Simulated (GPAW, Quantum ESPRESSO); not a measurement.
# Near-edge structure at the Cu K edge of Cu2S (Fm-3m), part 2 of 4

Do two independent programs agree on the Cu K edge of Cu2S (Fm-3m)? The same cell and functional are run with XSpectra and with GPAW.

Quantum ESPRESSO 7.5 and GPAW 26.7.0; core-hole supercells, plane-wave PAW LDA.

So far. Step 2 (Ground state of the crystal (Quantum ESPRESSO)): The mesh shows no gap, so the system is treated as a metal and the core electron is put at the Fermi level (neutral cell). Step 3 (Spectrum without a core hole, Cu atom 1 (Quantum …): Main maxima below 30 eV (height): 4.6 eV (0.94), 12.7 eV (1.42), 15.6 eV (1.53), 20.7 eV (1.22) and 25.8 eV (1.32). A K edge sees empty p states on the absorber.

## 6. Supercell with XCH, Cu atom 1 (Quantum ESPRESSO)

Level of this step: plane-wave PAW DFT, LDA, scalar-relativistic, self-consistent field (Quantum ESPRESSO).

The holes are 5.6 Å apart. The excited electron is kept in the cell, where it fills the lowest empty states and screens the hole.

Input file scf.in:

```
&control
   calculation='scf', prefix='x', pseudo_dir='../pp', outdir='tmp', tprnfor=.true.
/
&system
   ibrav=0, nat=12, ntyp=3, nbnd=70
   ecutwfc=61, ecutrho=340
   occupations='smearing', smearing='mv', degauss=0.015
/
&electrons
   conv_thr=1.2e-07, electron_maxstep=120
   mixing_beta=0.5
/
ATOMIC_SPECIES
Cu0 1.0 Cu.lda-dn-kjpaw-1sch.UPF
Cu 1.0 Cu.lda-dn-kjpaw.UPF
S 1.0 S.lda-nl-kjpaw.UPF
CELL_PARAMETERS angstrom
  0.00000000 -5.55295600 0.00000000
  -5.55295600 0.00000000 0.00000000
  0.00000000 0.00000000 -5.55295600
ATOMIC_POSITIONS crystal
Cu0  0.75000000 0.75000000 0.75000000
Cu   0.25000000 0.75000000 0.25000000
Cu   0.75000000 0.25000000 0.25000000
Cu   0.25000000 0.25000000 0.75000000
Cu   0.25000000 0.25000000 0.25000000
Cu   0.75000000 0.25000000 0.75000000
Cu   0.25000000 0.75000000 0.75000000
Cu   0.75000000 0.75000000 0.25000000
S    0.00000000 0.00000000 0.00000000
S    0.50000000 0.00000000 0.50000000
S    0.00000000 0.50000000 0.50000000
S    0.50000000 0.50000000 0.00000000
K_POINTS automatic
5 5 5 0 0 0
```

Started as:

```console
$ OMP_NUM_THREADS=1 mpirun --oversubscribe --bind-to none -np 4 pw.x -nk 4 -in scf.in > scf.out
```

The log of the run:

```text
     [... banner and references ...]
[banner, memory and clock lines left out]
using ibrav=0 with symmetry is DISCOURAGED, use correct ibrav instead

     G-vector sticks info

     bravais-lattice index     =            0
     lattice parameter (alat)  =      10.4936  a.u.
     unit-cell volume          =    1155.4983 (a.u.)^3
     number of atoms/cell      =           12
     number of atomic types    =            3
     number of electrons       =       113.00
     number of Kohn-Sham states=           70
     kinetic-energy cutoff     =      61.0000  Ry
     charge density cutoff     =     340.0000  Ry
     scf convergence threshold =      1.2E-07
     mixing beta               =       0.5000
     number of iterations used =            8  plain     mixing
     Exchange-correlation= SLA  PZ   NOGX NOGC
                           (   1   1   0   0   0   0   0)

     celldm(1)=  10.493566  celldm(2)=   0.000000  celldm(3)=   0.000000
     celldm(4)=   0.000000  celldm(5)=   0.000000  celldm(6)=   0.000000

     crystal axes: (cart. coord. in units of alat)
               a(1) = (   0.000000  -1.000000   0.000000 )
               a(2) = (  -1.000000   0.000000   0.000000 )
               a(3) = (   0.000000   0.000000  -1.000000 )

     reciprocal axes: (cart. coord. in units 2 pi/alat)
               b(1) = ( -0.000000 -1.000000 -0.000000 )
               b(2) = ( -1.000000 -0.000000 -0.000000 )
               b(3) = ( -0.000000 -0.000000 -1.000000 )

     PseudoPot. #1 for Cu:     Pseudo is Projector augmented-wave + core cor, Zval = 12.0

     PseudoPot. #2 for Cu:     Pseudo is Projector augmented-wave + core cor, Zval = 11.0

[...]
Davidson diagonalization with overlap
     ethr =  3.27E-09,  avg # of iterations =  3.7

     End of self-consistent calculation

          k =-0.0000-0.0000-0.0000 (  9315 PWs)   bands (ev):

    -4.8981  -3.6712  -3.6712  -3.6712   2.0416   2.0416   2.3118   2.3613
     2.3613   2.3613   3.2054   3.2054   4.9222   4.9222   4.9222   5.1341
     5.1341   5.1341   5.2948   5.2948   5.2948   6.6166   6.7016   6.7016
[...]
8.6071   8.6071   8.7163   8.7332   8.7332   9.3737  10.3580  10.3580
    10.3580  11.8186  11.9508  11.9508  11.9508  12.1832  12.1832  13.5736
    13.5736  13.5736  17.2871  17.7062  17.7062  18.8562

     [... bands of 9 further k-points ...]

     the Fermi energy is    11.3360 ev

!    total energy              =   -1927.23199569 Ry
     total all-electron energy =    -28961.792769 Ry
     estimated scf accuracy    <       0.00000011 Ry
     smearing contrib. (-TS)   =      -0.00211814 Ry
     internal energy E=F+TS    =   -1927.22987756 Ry

     The total energy is F=E-TS. E is the sum of the following terms:
     one-electron contribution =    -351.08282015 Ry
     hartree contribution      =     318.81084426 Ry
     xc contribution           =    -374.80210064 Ry
     ewald contribution        =    -680.16668943 Ry
     one-center paw contrib.   =    -839.98911160 Ry

     convergence has been achieved in  10 iterations

     Forces acting on atoms (cartesian axes, Ry/au):

     atom    1 type  1   force =    -0.00000000   -0.00000000   -0.00000000
     atom    2 type  2   force =    -0.00000000   -0.00000000   -0.00000000
     atom    3 type  2   force =    -0.00000000   -0.00000000   -0.00000000
[...]
atom   11 type  3   force =     0.00747651   -0.00747651    0.00747651
     atom   12 type  3   force =     0.00747651    0.00747651   -0.00747651

     Total force =     0.025899     Total SCF correction =     0.000103

     XML data file, charge density, pseudopotentials, collected wavefunctions
```

The job ended after 71 s (4 MPI ranks of Arm Neoverse V1, shared host; peak memory 0.29 GiB; 4.7 min of CPU time).

Energy with the hole: -394045.265 eV, cores included.

## 7. Spectrum with XCH, Cu atom 1 (Quantum ESPRESSO)

The Lanczos recursion gives the spectrum without computing empty bands; each polarisation needs a run of its own on the full k mesh. xe0 is set between filled and empty states, and states below it are cut, here at the Fermi level, which holds the excited electron. The file of filecore holds the core orbital, taken from the hole-free data set.

Input file xspectra.in:

```
&input_xspectra
   calculation='xanes_dipole', edge='K'
   prefix='x', outdir='tmp', xiabs=1, xe0=11.336
   xonly_plot=.false., x_save_file='xanes.sav'
   xniter=3000, xcheck_conv=20, xerror=0.005
   xcoordcrys=.false., xepsilon(1)=1, xepsilon(2)=0, xepsilon(3)=0
/
&plot
   xnepoint=413, xemin=-10, xemax=45, terminator=.true., cut_occ_states=.true.
   xgamma=0.4
/
&pseudos
   filecore='../Cu.wfc'
/
&cut_occ
   cut_desmooth=0.1, cut_stepl=0.05, cut_stepu=0.05, cut_ierror=1e-5
/
4 4 4 0 0 0
```

Started as:

```console
$ OMP_NUM_THREADS=1 mpirun --oversubscribe --bind-to none -np 4 xspectra.x -nk 4 -in xspectra.in > xspectra.out
```

The log of the run:

```text
     [... banner and references ...]
Reading input_file

     calculation: xanes_dipole

     xepsilon  [cartesian coordinates]:   1.000000   0.000000   0.000000

     xonly_plot: FALSE
        => complete calculation: Lanczos + spectrum plot

     filecore (core-wavefunction file): ../Cu.wfc

     main plot parameters:
        cut_occ_states: TRUE
        gamma_mode:  constant
        -> using xgamma [eV]:  0.40
        xemin [eV]: -10.00
        xemax [eV]:  45.00
        xnepoint:  413
        xe0 [eV]:  11.336000 (energy zero read in input file)

     WARNING: variable ef_r is obsolete

                      Reading SCF save directory: x.save

     tmp/x.save/

     Exchange-correlation= PZ
                           (   1   1   0   0   0   0   0)

     G-vector sticks info

                           Getting the Fermi energy

     From SCF save directory:
        ehomo [eV]:   11.6414 (highest occupied level)
        elumo [eV]:   11.7336 (lowest occupied level)
        ef    [eV]:   11.6414

     -> ef (in eV) will be written in x_save_file

                           Energy zero of the spectrum

     -> ef will NOT be used as energy zero of the spectrum
       (because xe0 read in input file)

     G-vector sticks info

     bravais-lattice index     =            0
     lattice parameter (alat)  =      10.4936  a.u.
     unit-cell volume          =    1155.4983 (a.u.)^3
     number of atoms/cell      =           12
     number of atomic types    =            3
     number of electrons       =       113.00
     number of Kohn-Sham states=           70
     kinetic-energy cutoff     =      61.0000  Ry
     charge density cutoff     =     340.0000  Ry
     Exchange-correlation= PZ
                           (   1   1   0   0   0   0   0)

     celldm(1)=  10.493566  celldm(2)=   0.000000  celldm(3)=   0.000000
     celldm(4)=   0.000000  celldm(5)=   0.000000  celldm(6)=   0.000000

     crystal axes: (cart. coord. in units of alat)
               a(1) = (   0.000000  -1.000000   0.000000 )
               a(2) = (  -1.000000   0.000000   0.000000 )
               a(3) = (   0.000000   0.000000  -1.000000 )

     reciprocal axes: (cart. coord. in units 2 pi/alat)
               b(1) = ( -0.000000 -1.000000 -0.000000 )
               b(2) = ( -1.000000 -0.000000 -0.000000 )
               b(3) = ( -0.000000 -0.000000 -1.000000 )

     PseudoPot. #1 for Cu:     Pseudo is Projector augmented-wave + core cor, Zval = 12.0

     PseudoPot. #2 for Cu:     Pseudo is Projector augmented-wave + core cor, Zval = 11.0

     ../pp/S.lda-nl-kjpaw.UPF
     Pseudo is Projector augmented-wave + core cor, Zval =  6.0
     Shape of augmentation charge: PSQ
     Using radial grid of 1151 points,  4 beta functions with:
                l(1) =   0
                l(2) =   0
                l(3) =   1
                l(4) =   1
     Q(r) pseudized with 0 coefficients

     atomic species   valence    mass     pseudopotential
     Cu0              12.00     1.00000     Cu( 1.00)
     Cu               11.00     1.00000     Cu( 1.00)
     S                 6.00     1.00000     S ( 1.00)

     24 Sym. Ops. (no inversion) found

   Cartesian axes

     site n.     atom                  positions (alat units)
         1        Cu0    tau(   1) = (  -0.7500000  -0.7500000  -0.7500000  )
         2        Cu     tau(   2) = (  -0.7500000  -0.2500000  -0.2500000  )
         3        Cu     tau(   3) = (  -0.2500000  -0.7500000  -0.2500000  )
         4        Cu     tau(   4) = (  -0.2500000  -0.2500000  -0.7500000  )
         5        Cu     tau(   5) = (  -0.2500000  -0.2500000  -0.2500000  )
         6        Cu     tau(   6) = (  -0.2500000  -0.7500000  -0.7500000  )
         7        Cu     tau(   7) = (  -0.7500000  -0.2500000  -0.7500000  )
         8        Cu     tau(   8) = (  -0.7500000  -0.7500000  -0.2500000  )
         9        S      tau(   9) = (   0.0000000   0.0000000   0.0000000  )
        10        S      tau(  10) = (   0.0000000  -0.5000000  -0.5000000  )
[...]
k(    4) = (  -0.0000000  -0.0000000  -0.7500000), wk =   0.0312500
        k(    5) = (  -0.2500000  -0.0000000  -0.0000000), wk =   0.0312500
[...]
k(   62) = (  -0.7500000  -0.7500000  -0.2500000), wk =   0.0312500
        k(   63) = (  -0.7500000  -0.7500000  -0.5000000), wk =   0.0312500
        k(   64) = (  -0.7500000  -0.7500000  -0.7500000), wk =   0.0312500

     Dense  grid:   122321 G-vectors     FFT dimensions: (  64,  64,  64)

     Smooth grid:    74269 G-vectors     FFT dimensions: (  54,  54,  54)

     The potential is recalculated from file :
     tmp/x.save/charge-density

     Starting wfcs are   88 atomic wfcs
     Checking if some PAW data can be deallocated...

               Reading core wavefunction file for the absorbing atom

     ../Cu.wfc successfully read

                              Attributing the PAW radii
                     for the absorbing atom [units: Bohr radius]

        PAW proj 1: r_paw(l= 0)= 3.15  (1.5*r_cut)
        PAW proj 2: r_paw(l= 0)= 3.15  (1.5*r_cut)
        PAW proj 3: r_paw(l= 1)= 3.15  (1.5*r_cut)
        PAW proj 4: r_paw(l= 1)= 3.15  (1.5*r_cut)
        PAW proj 5: r_paw(l= 2)= 2.70  (1.5*r_cut)
        PAW proj 6: r_paw(l= 2)= 2.70  (1.5*r_cut)

        NB: The calculation will not necessary use all these r_paw values.
            - For a edge in the electric-dipole approximation,
              only the r_paw(l=1) values are used.
            - For a K edge in the electric-quadrupole approximation,
              only the r_paw(l=2) values are used.

            - For a L2 or L3 edge in the electric-quadrupole approximation,

              all projectors (s, p and d) are used.

                          Starting XANES calculation
                     in the electric dipole approximation

     Method of calculation based on the Lanczos recursion algorithm
        - STEP 1: Construction of a kpoint-dependent Lanczos basis,
          in which the Hamiltonian is tridiagonal (each 'iter'
          corresponds to the calculation of one more Lanczos vector)
        - STEP 2: Calculation of the cross-section as a continued fraction
          averaged over the k-points.

     ... Begin STEP 1 ...

        Radial transition matrix element(s) used in the calculation of the
        initial vector of the Lanczos basis (|tilde{phi}_abs> normalized)
        | For PAW proj. (l=1) #1: radial matrix element =   0.003744213
        | For PAW proj. (l=1) #2: radial matrix element =   0.007051995

NB: the    16 k-point are not all listed below because npool=  4
        |-------------------------------------------------------------
        ! k-point #     1:  (-0.0000, -0.0000, -0.0000),  0.0312,   1
        |-------------------------------------------------------------
 okvan= T
        |   Norm of the initial Lanczos vector: 0.52160596E-02
        |   Estimated error at iter     20:   1.01135876
        |   Estimated error at iter     40:   0.33963056
        |   Estimated error at iter     60:   0.48336997
        |   Estimated error at iter     80:   0.28145582
        |   Estimated error at iter    100:   0.16840302
[...]
!   => CONVERGED at iter    220 with error=  0.00352233
        |-------------------------------------------------------------
        ! k-point #     2:  (-0.0000, -0.0000, -0.2500),  0.0312,   1
        |-------------------------------------------------------------
 okvan= T
        |   Norm of the initial Lanczos vector: 0.52160540E-02
[...]
!   => CONVERGED at iter    360 with error=  0.00080704
        |-------------------------------------------------------------
     [... 13 further k-points ...]
        ! k-point #    16:  (-0.7500, -0.0000, -0.7500),  0.0312,   1
        |-------------------------------------------------------------
 okvan= T
        |   Norm of the initial Lanczos vector: 0.52160611E-02
[...]
|   Estimated error at iter    420:   0.02476780
        |   Estimated error at iter    440:   0.01623760
        |   Estimated error at iter    460:   0.01486056
        !   => CONVERGED at iter    480 with error=  0.00341761

     Results of STEP 1 successfully written in x_save_file
     x_save_file name:
     ->  xanes.sav
     x_save_file version:  2

     ... End STEP 1 ...

     ... Begin STEP 2 ...

     The spectrum is calculated using the following parameters:
        xe0 [eV]:   11.3360
        the occupied states are elimintate from the spectrum
        xemin [eV]: -10.00
        xemax [eV]:  45.00
        xnepoint:  413
        constant broadening parameter [eV]:    0.400
        Core level energy [eV]:  -8979.
         (from electron binding energy of neutral atoms in X-ray data booklet)

     Cross-section successfully written in xanes.dat

     ... End STEP 2 ...

                                END JOB XSpectra
```

Elapsed: 90 s, on 4 MPI ranks; peak memory 0.17 GiB.

The Cu K spectrum, Cu atom 1, excited-electron core hole (neutral cell) (energy from the energy zero of the input (xe0, at the border of filled and empty states); intensity scaled to a mean of 1 over the first 20 eV; folded afterwards to Lorentzian half width 0.78 eV up to 4 eV, rising linearly to 1.75 eV at 25 eV; the points at xe0, where the cut of filled states can leave a spike, are interpolated):

| E (eV) | intensity |
| --- | --- |
| -2.0 | 0.10 |
| -1.5 | 0.12 |
| -1.0 | 0.15 |
| -0.5 | 0.20 |
| 0.0 | 0.28 |
| 0.5 | 0.39 |
| 1.0 | 0.51 |
| 1.5 | 0.60 |
| 2.0 | 0.68 |
| 2.5 | 0.85 |
| 3.0 | 1.07 |
| 3.5 | 1.07 |
| 4.0 | 0.94 |
| 4.5 | 0.85 |
| 5.0 | 0.83 |
| 5.5 | 0.83 |
| 6.0 | 0.89 |
| 6.5 | 0.96 |
| 7.0 | 0.99 |
| 7.5 | 0.97 |
| 8.0 | 0.97 |
| 8.5 | 1.01 |
| 9.0 | 1.08 |
| 9.5 | 1.15 |
| 10.0 | 1.20 |
| 10.5 | 1.24 |
| 11.0 | 1.26 |
| 11.5 | 1.27 |
| 12.0 | 1.29 |
| 12.5 | 1.30 |
| 13.0 | 1.30 |
| 13.5 | 1.29 |
| 14.0 | 1.26 |
| 14.5 | 1.24 |
| 15.0 | 1.20 |
| 15.5 | 1.14 |
| 16.0 | 1.06 |
| 16.5 | 1.00 |
| 17.0 | 0.96 |
| 17.5 | 0.94 |
| 18.0 | 0.92 |
| 18.5 | 0.92 |
| 19.0 | 0.95 |
| 19.5 | 1.00 |
| 20.0 | 1.05 |
| 20.5 | 1.07 |
| 21.0 | 1.07 |
| 21.5 | 1.05 |
| 22.0 | 1.04 |
| 22.5 | 1.05 |
| 23.0 | 1.06 |
| 23.5 | 1.08 |
| 24.0 | 1.10 |
| 24.5 | 1.13 |
| 25.0 | 1.14 |
| 25.5 | 1.12 |
| 26.0 | 1.09 |
| 26.5 | 1.06 |
| 27.0 | 1.04 |
| 27.5 | 1.02 |
| 28.0 | 1.00 |
| 28.5 | 0.97 |
| 29.0 | 0.95 |
| 29.5 | 0.95 |
| 30.0 | 0.95 |
| 30.5 | 0.95 |
| 31.0 | 0.95 |
| 31.5 | 0.93 |
| 32.0 | 0.91 |

Main maxima below 30 eV (height): 3.2 eV (1.10), 7.0 eV (0.99), 12.6 eV (1.30), 20.7 eV (1.08) and 25.0 eV (1.14). 

The total-energy difference is 8996.28 eV. One term is added: -29.79 eV, since the hole is spin-paired here and a spin-polarised one costs that much less in the free atom (computed apart). The photon energy is then 8966.49 eV. The tabulated edge of the element is 8979 eV. The functional leaves an error in such absolute values: in the free atom LDA prices this hole 18.3 eV below PBE (computed apart), and PBE is itself good to a few eV.

## 8. Quadrupole spectrum with XCH, Cu atom 1 (Quantum ESPRESSO)

Pre-edge features of transition metals can come from s→d transitions, which the dipole operator misses, so the quadrupole term is computed on the same field.

Changed against the first core-hole run: operator from dipole to quadrupole.

Input file xspectra.in:

```
&input_xspectra
   calculation='xanes_quadrupole', edge='K'
   prefix='x', outdir='tmp', xiabs=1, xe0=11.336
   xonly_plot=.false., x_save_file='xanes.sav'
   xniter=3000, xcheck_conv=20, xerror=0.005
   xcoordcrys=.false., xepsilon(1)=1, xepsilon(2)=0, xepsilon(3)=0
   xkvec(1)=0, xkvec(2)=1, xkvec(3)=0
/
&plot
   xnepoint=226, xemin=-8, xemax=22, terminator=.true., cut_occ_states=.true.
   xgamma=0.4
/
&pseudos
   filecore='../Cu.wfc'
/
&cut_occ
   cut_desmooth=0.1, cut_stepl=0.05, cut_stepu=0.05, cut_ierror=1e-5
/
4 4 4 0 0 0
```

The log of the run:

```text
     [... banner and references ...]
Reading input_file

     calculation: xanes_qyadrupole

     xepsilon  [cartesian coordinates]:   1.000000   0.000000   0.000000

     xonly_plot: FALSE
        => complete calculation: Lanczos + spectrum plot

     filecore (core-wavefunction file): ../Cu.wfc

     main plot parameters:
        cut_occ_states: TRUE
        gamma_mode:  constant
        -> using xgamma [eV]:  0.40
        xemin [eV]:  -8.00
        xemax [eV]:  22.00
        xnepoint:  226
        xe0 [eV]:  11.336000 (energy zero read in input file)

[...]
Results of STEP 1 successfully written in x_save_file
     x_save_file name:
     ->  xanes.sav
     x_save_file version:  2

     ... End STEP 1 ...

     ... Begin STEP 2 ...

     The spectrum is calculated using the following parameters:
        xe0 [eV]:   11.3360
        the occupied states are elimintate from the spectrum
        xemin [eV]:  -8.00
        xemax [eV]:  22.00
        xnepoint:  226
        constant broadening parameter [eV]:    0.400
        Core level energy [eV]:  -8979.
         (from electron binding energy of neutral atoms in X-ray data booklet)

     Cross-section successfully written in xanes.dat

     ... End STEP 2 ...

                                END JOB XSpectra
```

Elapsed: 77 s, on 4 MPI ranks; peak memory 0.17 GiB; 5.1 min of CPU time.

Dipole and quadrupole parts on one scale (eps x, k y):

| E (eV) | dipole | quadrupole × 20 |
| --- | --- | --- |
| -3.0 | 0.08 | 0.00 |
| -2.0 | 0.10 | 0.00 |
| -1.0 | 0.15 | 0.00 |
| 0.0 | 0.28 | 0.00 |
| 1.0 | 0.51 | 0.01 |
| 2.0 | 0.68 | 0.01 |
| 3.0 | 1.07 | 0.03 |
| 4.0 | 0.94 | 0.02 |
| 5.0 | 0.83 | 0.02 |
| 6.0 | 0.89 | 0.02 |
| 7.0 | 0.99 | 0.01 |
| 8.0 | 0.97 | 0.01 |
| 9.0 | 1.08 | 0.02 |
| 10.0 | 1.20 | 0.02 |
| 11.0 | 1.26 | 0.02 |
| 12.0 | 1.29 | 0.02 |
| 13.0 | 1.30 | 0.02 |
| 14.0 | 1.26 | 0.02 |
| 15.0 | 1.20 | 0.02 |
| 16.0 | 1.06 | 0.02 |
| 17.0 | 0.96 | 0.03 |
| 18.0 | 0.92 | 0.02 |
| 19.0 | 0.95 | 0.03 |
| 20.0 | 1.05 | 0.02 |
| 21.0 | 1.07 | 0.02 |
| 22.0 | 1.04 | 0.02 |

(Continued in part 3 of 4.)

[Banner, clock and machine lines of the logs are left out without a mark of their own.]

[Logs are printed without paths, hosts, clocks, repeated set-up lines and the standing remarks that a program may print on its own settings, such as how far it seeks lower states.]

[Hosts, paths, dates, database ids (printed as entryN), source tags and the programs' standing remarks are cut or masked in the printed files.]

[Lists of maxima count a maximum above −3 eV only where it reaches 4 % of the highest in the window and stands out from its surroundings by 2 % of it (1.5 % where it reaches 55 %); shoulders and weaker maxima are passed over, and of the rest the first, up to two pre-edge ones and the few strongest are named.]
